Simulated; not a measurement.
**Angle-resolved view of the (111) face of CsCl-type BaZn (slab Ba6Zn5)**

How far below the vacuum do the levels of the (111) face of CsCl-type BaZn (slab Ba6Zn5) lie, and where along the normal do they sit?

Calculated with an electronic-structure code; DFT, PBEsol, plane-wave PAW, default files, scalar-relativistic, in the first sound run; inputs show where later runs differ.

## Step 1: The structure

Symmetry: Pm-3m, No. 221, cubic system. The conventional cell has a = 4.079 Å, b = 4.079 Å, c = 4.079 Å, α = 90.00°, β = 90.00°, γ = 90.00°. Nearest to Ba lie 8 Zn at 3.53 Å. Zn has 8 Ba at 3.53 Å nearest. Farther neighbours are not listed.

## Step 2: The crystal that the slab is cut from

The crystal itself, as given and without relaxation, is the reference for what the surface changes.

input.yaml reads:

```yaml
crystal:
  lattice:
    - [4.07851334, 0.0, 0.0]
    - [0.0, 4.07851334, 0.0]
    - [0.0, 0.0, 4.07851334]
  atoms:
    - { symbol: Ba, position: [0.0, 0.0, 0.0] }
    - { symbol: Zn, position: [0.5, 0.5, 0.5] }
kpoints:
  mp_grid: { grid: [6, 6, 6] }
scf:
  occupations: { method: fermi_dirac, width: 0.05 }
  n_extra_bands: 4
hamiltonian:
  xc: pbesol
  pseudopotentials: { kind: paw }
output:
  forces: true
  stress: true
```

On the command line:

```console
dft run input.yaml --threads 4 --pin off --max-ram 14336MiB --backend cpu --events-out ev --progress --plain --runs-dir out
```

Numbers of over 12 decimals in the logs are rounded to 6 here.

What it wrote:

```text
scf.n_extra_bands = 4 over 11 filled bands (N_el = 22.0): the run solves 15 bands
Engine: dft, aarch64-unknown-linux-gnu
Pseudopotentials: kind: paw
Pseudopotential: Ba, paw, valence charge 10, recommended cutoff 420 eV (normal), Ba.paw
Pseudopotential: Zn, paw, valence charge 12, recommended cutoff 420 eV (normal), Zn.paw
Functional definition: PBEsol
  exchange = pbesol_x
  correlation = pbesol_c
Crystal: 2 atoms, lattice volume = 67.843 Å³
Basis set: ecut = 420 eV, 1357 PW (Γ), exchange–correlation on 60×60×60 points (8 copies of the dense FFT grid, shifted against one another)
Bands: 15, of which v1, the nominal top of the filled ones, is band 11 counted from 1 (10 counted from 0)
Symmetry: 48 space group operations
Space group: Pm-3m (ITA 221), of the structure as read, at distance tolerance 4.1e-5 Å
k-points: 20 of 216
Non-local potential: Ba, projectors of the file, l = 0: 3, l = 1: 2, l = 2: 2, l = 3: 2
Non-local potential: Zn, projectors of the file, l = 0: 2, l = 1: 2, l = 2: 3, l = 3: 1
PAW form: soft (Blöchl's): semilocal exchange-correlation on the pseudo side does not see the compensation charge
PAW frozen core: Ba, regenerated for the run's functional, and the local potential with it (the file was generated under x = pbe(κ = 0.804, μ = 0.219515), c = pbe(β = 0.066725))
PAW frozen core: Zn, regenerated for the run's functional, and the local potential with it (the file was generated under x = pbe(κ = 0.804, μ = 0.219515), c = pbe(β = 0.066725))
PAW one-centre angular grid: Ba, 194 points (default); XC on 64 Gauss nodes
PAW one-centre angular grid: Zn, 590 points (default); XC on 64 Gauss nodes
Initial density: superposition of atomic densities (neutral atoms: chi_scale 0, normalization atom), corrected by the library's trained network
Initial wavefunctions: pseudopotential atomic-orbital guess
Functional: x = pbesol(κ = 0.804, μ = 0.123457), c = pbesol(β = 0.046)
SCF iter   1: F=—  HF=-9143.784034 eV  |F-HF|=—  |Δ(HF+E_count)|=         —  Δρ=1.60e-3  dr2=1.30e-3  ethr=1.77e-3  ⟨swp⟩=7.6  Hψ=2013  notcnv=0
preconditioner: auto → Resta (q_TF=auto, 2.261 Å⁻¹)  ε∞=5.1  [insulator: Δε(μ)=0.295 eV  Ē_g=10.015 eV  σ=0.050 eV  W_gap=0.68  n_scr=18 (ndim 8)  ℏωp=20.2 eV  f_vac=0.000  D(μ)=1.19/eV (n_scr^D=6)  ε∞_Penn≈5.1]
SCF iter   2: F=—  HF=-9143.783892 eV  |F-HF|=—  |Δ(HF+E_count)|=   1.41e-4  Δρ=1.43e-3  dr2=1.28e-3  ethr=5.90e-6  ⟨swp⟩=2.0  Hψ=647  notcnv=0
SCF iter   3: F=—  HF=-9143.783888 eV  |F-HF|=—  |Δ(HF+E_count)|=   4.04e-6  Δρ=9.15e-4  dr2=2.79e-4  ethr=5.81e-6  ⟨swp⟩=2.0  Hψ=422  notcnv=0
SCF iter   4: F=—  HF=-9143.783719 eV  |F-HF|=—  |Δ(HF+E_count)|=   1.69e-4  Δρ=2.36e-4  dr2=2.57e-5  ethr=1.27e-6  ⟨swp⟩=2.0  Hψ=400  notcnv=0
SCF iter   5: F=—  HF=-9143.783737 eV  |F-HF|=—  |Δ(HF+E_count)|=   1.74e-5  Δρ=3.52e-4  dr2=4.81e-5  ethr=1.17e-7  ⟨swp⟩=2.0  Hψ=441  notcnv=0
SCF iter   6: F=—  HF=-9143.783727 eV  |F-HF|=—  |Δ(HF+E_count)|=   9.44e-6  Δρ=1.03e-4  dr2=4.88e-6  ethr=1.17e-7  ⟨swp⟩=2.0  Hψ=408  notcnv=0
SCF iter   7: F=-9143.783726 eV  HF=-9143.783726 eV  |F-HF|=5.59e-8  |Δ(HF+E_count)|=   1.67e-6  Δρ=1.14e-5  dr2=5.81e-8  ethr=4.55e-10  ⟨swp⟩=3.6  Hψ=1299  notcnv=0
SCF 1 converged in 7 iterations: F = -9143.783726 eV  dr2 = 5.81e-8
  greatest PAW one-centre occupation: 0.982 electrons in one spin orbital (limit 2), on the Zn atom at site 1 (counted from 0), in its partial waves of l = 2
SCF converged after 7 iterations
Free energy (F): -9143.783726 eV
Harris-Foulkes:  -9143.783726 eV  (|F-HF|=5.59e-8)
Internal energy: -9143.774091 eV  (E = F + TS)
E sigma→0 (E₀):  -9143.778908 eV
Entropy (-TS):   -0.009635 eV (-4.818 meV/atom)
Fermi energy:    7.675186 eV
--- Per-component energies (eV) ---
  E_band       = -45.687209
  E_kinetic    = 298.107559
  E_local      = -2243.800031  (includes V_loc(G=0)·N_el)
  E_nonlocal   = 670.594862
  E_hartree    = 922.026733
  E_xc         = -301.338111
  E_vxc        = -186.386338  (∫ρ·V_xc dr)
  E_paw        = -6928.432475  (= ΣΔE_a)
  E_vpaw       = -428.242918  (= ΣTr[D̂ρ^β])
  E_aug_tail   = -0.000357  (compensation charges beyond the density's cutoff)
  E_ewald      = -1561.881059
  E_core_change = 0.948788  (= ΣΔE_core)
  E_smearing   = -0.009635  (= −TS)
  E_closure    = -0.000000  (closes the sum)
  Σ components = -9143.783726   (vs F -9143.783726, Δ=0.00e0)
--- Forces (eV/Å), atoms counted from 1 ---
  atom   1  Ba    -0.00000000     0.00000000     0.00000000
  atom   2  Zn     0.00000000     0.00000000     0.00000000
  max |Σ_I F_I| component: 2.21e-29 eV/Å
--- Stress (GPa, compression-positive) ---
       -1.178062      -0.000000       0.000000
        0.000000      -1.178062       0.000000
        0.000000       0.000000      -1.178062
  P = ⅓ Tr σ = -1.1781 GPa (-11.781 kbar)
```

Wall time 0.67 s (4 threads of Arm Neoverse V1, shared host); peak memory 0.35 GiB.

This step gave:

* free energy: -9143.7837 eV
* energy at zero smearing: -9143.7789 eV
* smearing term TS: 0.009635 eV
* Fermi energy: 7.675 eV
* symmetry operations: 48
* pressure: -1.178 GPa

The run ends at a pressure of -1.18 GPa.

## Step 3: Relaxing the atoms

System of this step: Ba6Zn5. The cell holds 11 atoms: 6 Ba and 5 Zn. Its edges and angles: a = 5.768 Å, b = 5.768 Å, c = 24.774 Å, α = 90.0°, β = 90.0°, γ = 60.0°. It derives from BaZn. How the cell was made: not stoichiometric; both faces alike. Regions: L1, 1 atom (1 Ba); L2, 1 atom (1 Zn); L3, 1 atom (1 Ba); mid, 3 atoms (2 Ba and 1 Zn); rest, 5 atoms (3 Zn and 2 Ba). Vacuum lies along c.

Levels and vacuum steps follow bond lengths, so the atoms are relaxed first. 5 atoms are held to stand for the bulk.

input.yaml reads:

```yaml
crystal:
  lattice:
    - [5.7678888797, 0.0, 0.0]
    - [2.8839444399, 4.9951382961, 0.0]
    - [0.0, 0.0, 24.7736538737]
  atoms:
    - { symbol: Ba, position: [0.0, 0.0, 0.737624493] }
    - { symbol: Zn, position: [0.333333333, 0.333333333, 0.690099594] }
    - { symbol: Ba, position: [0.666666667, 0.666666667, 0.642574696] }
    - { symbol: Zn, position: [0.0, 0.0, 0.595049797] }
    - { symbol: Ba, position: [0.333333333, 0.333333333, 0.547524899] }
    - { symbol: Zn, position: [0.666666667, 0.666666667, 0.5] }
    - { symbol: Ba, position: [0.0, 0.0, 0.452475101] }
    - { symbol: Zn, position: [0.333333333, 0.333333333, 0.404950203] }
    - { symbol: Ba, position: [0.666666667, 0.666666667, 0.357425304] }
    - { symbol: Zn, position: [0.0, 0.0, 0.309900406] }
    - { symbol: Ba, position: [0.333333333, 0.333333333, 0.262375507] }
kpoints:
  mp_grid: { grid: [6, 6, 1] }
scf:
  occupations: { method: fermi_dirac, width: 0.05 }
  n_extra_bands: 10
hamiltonian:
  xc: pbesol
  pseudopotentials: { kind: paw }
output:
  forces: true
  write_potential: true
  volumetric_format: []
relax:
  f_tol: 0.03
  max_steps: 45
  constraints: [{ sites: [3, 4, 5, 6, 7] }]
```

What it wrote:

```text
[...]
Crystal: 11 atoms, lattice volume = 713.764 Å³
Basis set: ecut = 420 eV, 14027 PW (Γ), exchange–correlation on 80×80×360 points (8 copies of the dense FFT grid, shifted against one another)
Bands: 70, of which v1, the nominal top of the filled ones, is band 60 counted from 1 (59 counted from 0)
Symmetry: 12 space group operations
[...]
k-points: 7 of 36
[...]
SCF iter   1: F=—  HF=-51580.091324 eV  |F-HF|=—  |Δ(HF+E_count)|=         —  Δρ=2.32e-3  dr2=6.46e-1  ethr=1.77e-3  ⟨swp⟩=14.7  Hψ=3128  notcnv=0
[...]
SCF iter   7: F=-51580.066137 eV  HF=-51580.066144 eV  |F-HF|=7.18e-6  |Δ(HF+E_count)|=   1.67e-5  Δρ=3.40e-5  dr2=7.73e-6  ethr=1.87e-8  ⟨swp⟩=13.7  Hψ=4962  notcnv=0
SCF 1 converged in 7 iterations: F = -51580.066137 eV  dr2 = 7.73e-6
[...]
relax step   1: F+E_penalty+E_count = -51580.06613729 eV  Δ(F+E_penalty+E_count) = +0.000e0 eV  max|allowed force component| = 2.671e-1 eV/Å  Δτ_max = 0.0000 Å  (7 SCF iters, dr2 threshold 2.25e-5 eV, accepted)
[...]
iter 1 solved again at ethr=4.35e-4 eV; its pass at ethr=3.10e-3 eV (dr2=5.22e-1 eV) is discarded
[...]
SCF iter   7: F=-51580.148475 eV  HF=-51580.148476 eV  |F-HF|=1.66e-6  |Δ(HF+E_count)|=   1.25e-6  Δρ=1.47e-5  dr2=1.23e-6  ethr=3.72e-9  ⟨swp⟩=12.6  Hψ=4809  notcnv=0
SCF 2 converged in 7 iterations: F = -51580.148475 eV  dr2 = 1.23e-6
relax step   2: F+E_penalty+E_count = -51580.14847470 eV  Δ(F+E_penalty+E_count) = -8.234e-2 eV  max|allowed force component| = 1.115e-1 eV/Å  Δτ_max = 0.1250 Å  (7 SCF iters, dr2 threshold 4.46e-6 eV, accepted)
[...]
SCF iter   9: F=-51580.174056 eV  HF=-51580.174056 eV  |F-HF|=6.99e-8  |Δ(HF+E_count)|=   3.32e-7  Δρ=3.40e-6  dr2=8.09e-8  ethr=8.33e-11  ⟨swp⟩=10.9  Hψ=4260  notcnv=0
SCF 3 converged in 9 iterations: F = -51580.174056 eV  dr2 = 8.09e-8
relax step   3: F+E_penalty+E_count = -51580.17405574 eV  Δ(F+E_penalty+E_count) = -2.558e-2 eV  max|allowed force component| = 5.594e-2 eV/Å  Δτ_max = 0.1787 Å  (9 SCF iters, accepted)
SCF iter   1: F=—  HF=-51580.183264 eV  |F-HF|=—  |Δ(HF+E_count)|=         —  Δρ=7.70e-4  dr2=7.84e-2  ethr=4.81e-4  ⟨swp⟩=4.7  Hψ=1109  notcnv=0
[...]
SCF iter   8: F=-51580.179511 eV  HF=-51580.179511 eV  |F-HF|=5.99e-8  |Δ(HF+E_count)|=   1.59e-7  Δρ=2.84e-6  dr2=6.47e-8  ethr=8.33e-11  ⟨swp⟩=8.6  Hψ=3861  notcnv=0
SCF 4 converged in 8 iterations: F = -51580.179511 eV  dr2 = 6.47e-8
relax step   4: F+E_penalty+E_count = -51580.17951138 eV  Δ(F+E_penalty+E_count) = -5.456e-3 eV  max|allowed force component| = 1.123e-2 eV/Å  Δτ_max = 0.0475 Å  (8 SCF iters, accepted)
NSCF: frozen V_eff on 7 k-points
the band table was solved once a step of the walk had ended and its energy, with any forces and stress, was formed, with the checks that follow a solve (2363 applications of the Hamiltonian). They found nothing against the state; the energy, forces and stress were not computed again (output.eigenvalues in the input reference)
WARN: The output density's exchange-correlation potential varies sharply where the density is thin. Do not read a vacuum level from v_tot or v_xc, or from such a field of the output density. On a cell that repeats whose density bears no net charge and no dipole along the vacuum's axis use v_es (v_loc + v_h of the components); under efield.dipole_correction with no amplitude use v_es + v_field, which holds any externa [...]
SCF converged after 8 iterations
Free energy (F): -51580.179511 eV
[...]
Internal energy: -51580.085321 eV  (E = F + TS)
E sigma→0 (E₀):  -51580.132416 eV
Entropy (-TS):   -0.094190 eV (-8.563 meV/atom)
Fermi energy:    3.219976 eV
[...]
--- Forces (eV/Å), atoms counted from 1 ---
  atom   1  Ba    -0.00000000     0.00000000     0.01033642
  atom   2  Zn     0.00000000     0.00000000     0.00040802
  atom   3  Ba    -0.00000000    -0.00000000    -0.01123204
  atom   4  Zn     0.00000000    -0.00000000     0.06225695
  atom   5  Ba    -0.00000000     0.00000000    -0.03228069
  atom   6  Zn     0.00000000     0.00000000     0.00000000
  atom   7  Ba     0.00000000    -0.00000000     0.03228069
  atom   8  Zn    -0.00000000     0.00000000    -0.06225695
  atom   9  Ba     0.00000000     0.00000000     0.01123204
  atom  10  Zn    -0.00000000    -0.00000000    -0.00040802
  atom  11  Ba     0.00000000    -0.00000000    -0.01033642
  max |Σ_I F_I| component: 3.47e-18 eV/Å
--- Band table (eV; the first three rows and the last of 7) ---
  k-point 0: bands = [... 56 lower, 2.1689, 2.5592, 2.5592, 2.9899, 3.3765, 3.3765, 3.4765, 3.7998, ... 6 higher]
  k-point 1: bands = [... 56 lower, 2.3321, 2.5615, 2.7437, 2.8443, 3.3476, 3.5181, 3.5920, 3.7633, ... 6 higher]
  k-point 2: bands = [... 56 lower, 2.8265, 2.8339, 2.9166, 3.1085, 3.2274, 3.4280, 3.8028, 3.9536, ... 6 higher]
  k-point 6: bands = [... 56 lower, 2.3904, 2.4942, 3.0623, 3.0623, 3.6031, 3.7100, 3.7100, 3.8342, ... 6 higher]
--- Relaxed structure (4 steps of the walk, 4 accepted, 0 SCFs on fresh bases) ---
  F+E_penalty+E_count = -51580.17951138 eV   max|allowed force component| = 1.123e-2 eV/Å
  atoms:
    - { symbol: Ba, position: [-2.504308754252783e-17, -2.2709107320115737e-17, 0.730283] }
    - { symbol: Zn, position: [0.333333, 0.333333, 0.680905] }
    - { symbol: Ba, position: [0.666667, 0.666667, 0.634044] }
    - { symbol: Zn, position: [-2.2709107320115743e-17, -2.270910732011574e-17, 0.595049797] }
    - { symbol: Ba, position: [0.333333, 0.333333, 0.547524899] }
    - { symbol: Zn, position: [0.666667, 0.666667, 0.5] }
[...]
- { symbol: Zn, position: [0.333333, 0.333333, 0.404950] }
    - { symbol: Ba, position: [0.666667, 0.666667, 0.365956] }
[...]
- { symbol: Ba, position: [0.333333, 0.333333, 0.269717] }
```

Elapsed: 32 s, on 4 threads; peak memory 1.6 GiB; 2.1 min of CPU time.

Relaxation path:

```csv
step,energy less that of the first step (eV),largest force component (eV/Å)
1,0.0000,0.2671
2,-0.0823,0.1115
3,-0.1079,0.0559
4,-0.1134,0.0112
```

Forces are held to the 12 operations that the run works with; a distortion that breaks them can't arise in this run.

The atoms that moved most (Å):

| atom | dx | dy | dz | length |
| --- | --- | --- | --- | --- |
| Zn10 | 0.000 | 0.000 | 0.228 | 0.228 |
| Zn2 | 0.000 | 0.000 | -0.228 | 0.228 |
| Ba9 | 0.000 | 0.000 | 0.211 | 0.211 |
| Ba3 | 0.000 | 0.000 | -0.211 | 0.211 |
| Ba11 | 0.000 | 0.000 | 0.182 | 0.182 |
| Ba1 | 0.000 | 0.000 | -0.182 | 0.182 |

The relaxed structure:

```cif
data_structure
_symmetry_space_group_name_H-M 'P 1'
_symmetry_Int_Tables_number 1
_cell_length_a 5.7679
_cell_length_b 5.7679
_cell_length_c 24.7737
_cell_angle_alpha 90.000
_cell_angle_beta 90.000
_cell_angle_gamma 60.000
_cell_volume 713.76
loop_
_atom_site_label
_atom_site_type_symbol
_atom_site_fract_x
_atom_site_fract_y
_atom_site_fract_z
_atom_site_occupancy
Ba1 Ba 0.00000 0.00000 0.73028 1
Zn2 Zn 0.33333 0.33333 0.68091 1
Ba3 Ba 0.66667 0.66667 0.63404 1
Zn4 Zn 0.00000 0.00000 0.59505 1
Ba5 Ba 0.33333 0.33333 0.54752 1
Zn6 Zn 0.66667 0.66667 0.50000 1
Ba7 Ba 0.00000 0.00000 0.45248 1
Zn8 Zn 0.33333 0.33333 0.40495 1
Ba9 Ba 0.66667 0.66667 0.36596 1
Zn10 Zn 0.00000 0.00000 0.31909 1
Ba11 Ba 0.33333 0.33333 0.26972 1
```

This step gave:

```yaml
free_energy: -51580.1795 eV
energy_at_zero_smearing: -51580.1324 eV
smearing_term_ts: 0.09419 eV
fermi_energy: 3.220 eV
symmetry_operations: 12
work_function_upper_face: 2.282 eV
work_function_lower_face: 2.282 eV
```

The relaxation ends 10 meV an atom lower, with a largest force component of 0.011 eV/Å on the free atoms.

## Step 4: Bands by layer

The main run: bands along the zone's path, each state's share in the top and middle regions, the DOS and the planar potential.

input.yaml reads:

```yaml
crystal:
  lattice:
    - [5.7678888797, 0.0, 0.0]
    - [2.8839444399, 4.995138296, 0.0]
    - [0.0, 0.0, 24.7736538737]
  atoms:
    - { symbol: Ba, position: [0.0, 0.0, 0.7302826512] }
    - { symbol: Zn, position: [0.3333333333, 0.3333333333, 0.6809050461] }
    - { symbol: Ba, position: [0.6666666667, 0.6666666667, 0.6340444746] }
    - { symbol: Zn, position: [0.0, 0.0, 0.595049797] }
    - { symbol: Ba, position: [0.3333333333, 0.3333333333, 0.547524899] }
    - { symbol: Zn, position: [0.6666666667, 0.6666666667, 0.5] }
    - { symbol: Ba, position: [0.0, 0.0, 0.452475101] }
    - { symbol: Zn, position: [0.3333333333, 0.3333333333, 0.404950203] }
    - { symbol: Ba, position: [0.6666666667, 0.6666666667, 0.3659555254] }
    - { symbol: Zn, position: [0.0, 0.0, 0.3190949539] }
    - { symbol: Ba, position: [0.3333333333, 0.3333333333, 0.2697173488] }
kpoints:
  mp_grid: { grid: [6, 6, 1] }
scf:
  occupations: { method: fermi_dirac, width: 0.05 }
  n_extra_bands: 22
hamiltonian:
  xc: pbesol
  pseudopotentials: { kind: paw }
output:
  forces: true
  write_potential: true
  volumetric_format: []
  dos:
    projected: true
    de: 0.05
    e_range: [-30, 12]
    method: { smearing: { sigma: 0.15, scheme: gaussian } }
  eigenstates:
    kpoints:
      - [-0.33333333, 0.33333333, 0.0]
      - [-0.375, 0.3125, 0.0]
      - [-0.41666667, 0.29166667, 0.0]
      - [-0.45833333, 0.27083333, 0.0]
      - [0.5, 0.25, 0.0]
      - [0.45833333, 0.22916667, 0.0]
      # [... 30 more points ...]
      - [-0.375, 0.25, 0.0]
      - [-0.35416667, 0.29166667, 0.0]
    e_range: [-8.0, 4.0]
    unfold:
      supercell_matrix: [[1, 0, 0], [0, 1, 0], [0, 0, 1]]
      layers:
        axis: 3
        edges: [0.108256, 0.385453, 0.385553, 0.614446, 0.614546, 0.891743]
```

What it wrote:

```text
[...]
Crystal: 11 atoms, lattice volume = 713.764 Å³
Basis set: ecut = 420 eV, 14027 PW (Γ), exchange–correlation on 80×80×360 points (8 copies of the dense FFT grid, shifted against one another)
Bands: 82, of which v1, the nominal top of the filled ones, is band 60 counted from 1 (59 counted from 0)
Symmetry: 12 space group operations
[...]
k-points: 7 of 36
[...]
SCF iter   1: F=—  HF=-51580.205020 eV  |F-HF|=—  |Δ(HF+E_count)|=         —  Δρ=2.39e-3  dr2=5.89e-1  ethr=1.77e-3  ⟨swp⟩=12.1  Hψ=3853  notcnv=0  defer=12
[...]
SCF iter   9: F=-51580.179511 eV  HF=-51580.179511 eV  |F-HF|=5.70e-8  |Δ(HF+E_count)|=   3.91e-7  Δρ=2.97e-6  dr2=8.98e-8  ethr=8.33e-11  ⟨swp⟩=18.4  Hψ=4956  notcnv=0
SCF 1 converged in 9 iterations: F = -51580.179511 eV  dr2 = 8.98e-8
[...]
SCF converged after 9 iterations
Free energy (F): -51580.179511 eV
[...]
Internal energy: -51580.085322 eV  (E = F + TS)
E sigma→0 (E₀):  -51580.132417 eV
Entropy (-TS):   -0.094189 eV (-8.563 meV/atom)
Fermi energy:    3.220133 eV
[...]
--- Forces (eV/Å), atoms counted from 1 ---
  atom   1  Ba    -0.00000000     0.00000000     0.01034676
  atom   2  Zn     0.00000000     0.00000000     0.00041838
  atom   3  Ba    -0.00000000    -0.00000000    -0.01119869
  atom   4  Zn    -0.00000000    -0.00000000     0.06227478
  atom   5  Ba     0.00000000     0.00000000    -0.03225600
  atom   6  Zn    -0.00000000     0.00000000     0.00000000
  atom   7  Ba     0.00000000    -0.00000000     0.03225600
  atom   8  Zn     0.00000000     0.00000000    -0.06227478
  atom   9  Ba     0.00000000     0.00000000     0.01119869
  atom  10  Zn    -0.00000000    -0.00000000    -0.00041838
  atom  11  Ba     0.00000000    -0.00000000    -0.01034676
  max |Σ_I F_I| component: 2.31e-18 eV/Å
--- Band table (eV; the first three rows and the last of 7) ---
  k-point 0: bands = [... 56 lower, 2.1691, 2.5594, 2.5594, 2.9900, 3.3767, 3.3767, 3.4766, 3.7999, ... 18 higher]
  k-point 1: bands = [... 56 lower, 2.3322, 2.5617, 2.7438, 2.8444, 3.3477, 3.5183, 3.5921, 3.7634, ... 18 higher]
  k-point 2: bands = [... 56 lower, 2.8267, 2.8340, 2.9168, 3.1086, 3.2275, 3.4282, 3.8030, 3.9538, ... 18 higher]
  k-point 6: bands = [... 56 lower, 2.3905, 2.4943, 3.0625, 3.0625, 3.6033, 3.7101, 3.7101, 3.8343, ... 18 higher]
```

It took 56 s on 4 threads; peak memory 2.2 GiB; 3.7 min of CPU time.

This step gave:

- zero of energy: Fermi level
- share of occupied states in no projected shell: 0.0556 of the occupied states in the window
- DOS at the Fermi level: 10.92 states/eV/cell
- work function, upper face: 2.281 eV
- work function, lower face: 2.281 eV

A(k,E), total over k along the path and E. Zero: Fermi level.

Values in eV⁻¹, 12 rows by 16 columns, each cell a mean:
```
 8.8  8.5  8.3  7.8  6.8  5.7  4.9  5.2  6.1  6.9  7.7  8.0  7.8  8.1  8.7  8.9
 6.2  7.0  7.0  6.1  4.8  4.3  4.6  4.5  4.4  5.4  6.6  7.3  7.6  7.6  6.9  6.2
 5.3  4.9  4.5  4.8  6.2  7.3  7.4  7.4  7.0  5.7  5.2  6.2  7.2  6.5  5.5  5.4
 4.2  4.6  5.4  5.8  5.2  4.3  4.2  4.2  4.6  5.4  5.2  4.0  3.1  3.6  4.3  4.3
 2.3  2.2  1.9  1.8  2.3  3.0  3.3  3.2  2.8  2.1  1.8  1.7  1.7  1.7  1.9  2.3
 0.6  0.5  0.5  0.5  0.6  0.8  1.1  1.0  0.7  0.6  0.6  0.7  0.8  0.7  0.6  0.6
 1.9  1.8  1.8  2.0  2.0  1.9  1.7  1.8  2.0  2.0  1.9  1.7  1.6  1.6  1.8  1.9
 3.5  3.6  3.3  2.6  2.0  1.6  1.5  1.6  1.8  2.3  2.9  3.6  3.8  3.8  3.6  3.5
 0.7  0.7  0.9  1.5  1.9  2.0  1.9  1.9  2.0  1.7  1.3  0.8  0.7  0.7  0.7  0.7
 1.1  1.1  1.2  1.2  1.3  1.5  1.6  1.6  1.4  1.2  1.2  1.1  1.1  1.1  1.1  1.1
11.6 11.6 11.6 11.7 11.8 11.8 11.9 11.8 11.8 11.7 11.7 11.6 11.6 11.6 11.6 11.6
13.3 13.3 13.3 13.2 13.1 13.1 13.1 13.1 13.1 13.2 13.2 13.3 13.3 13.3 13.3 13.3
```
Columns: k along the path (Å⁻¹) from 0 to 1.72; rows upwards: E (eV) from -7.7 to 2.55.

(Part 1 of 4 ends here.)

[Logs are printed without paths, hosts, clocks, repeated set-up lines and the standing remarks that a program may print on its own settings, such as how far it seeks lower states.]

[Hosts, paths, dates, database ids (printed as entryN), source tags and the programs' standing remarks are cut or masked in the printed files.]

[Maps of the electrostatic potential energy from the program leave out the sawtooth potential of an applied field or a dipole correction, so their vacuum need not be flat; work functions include it.]
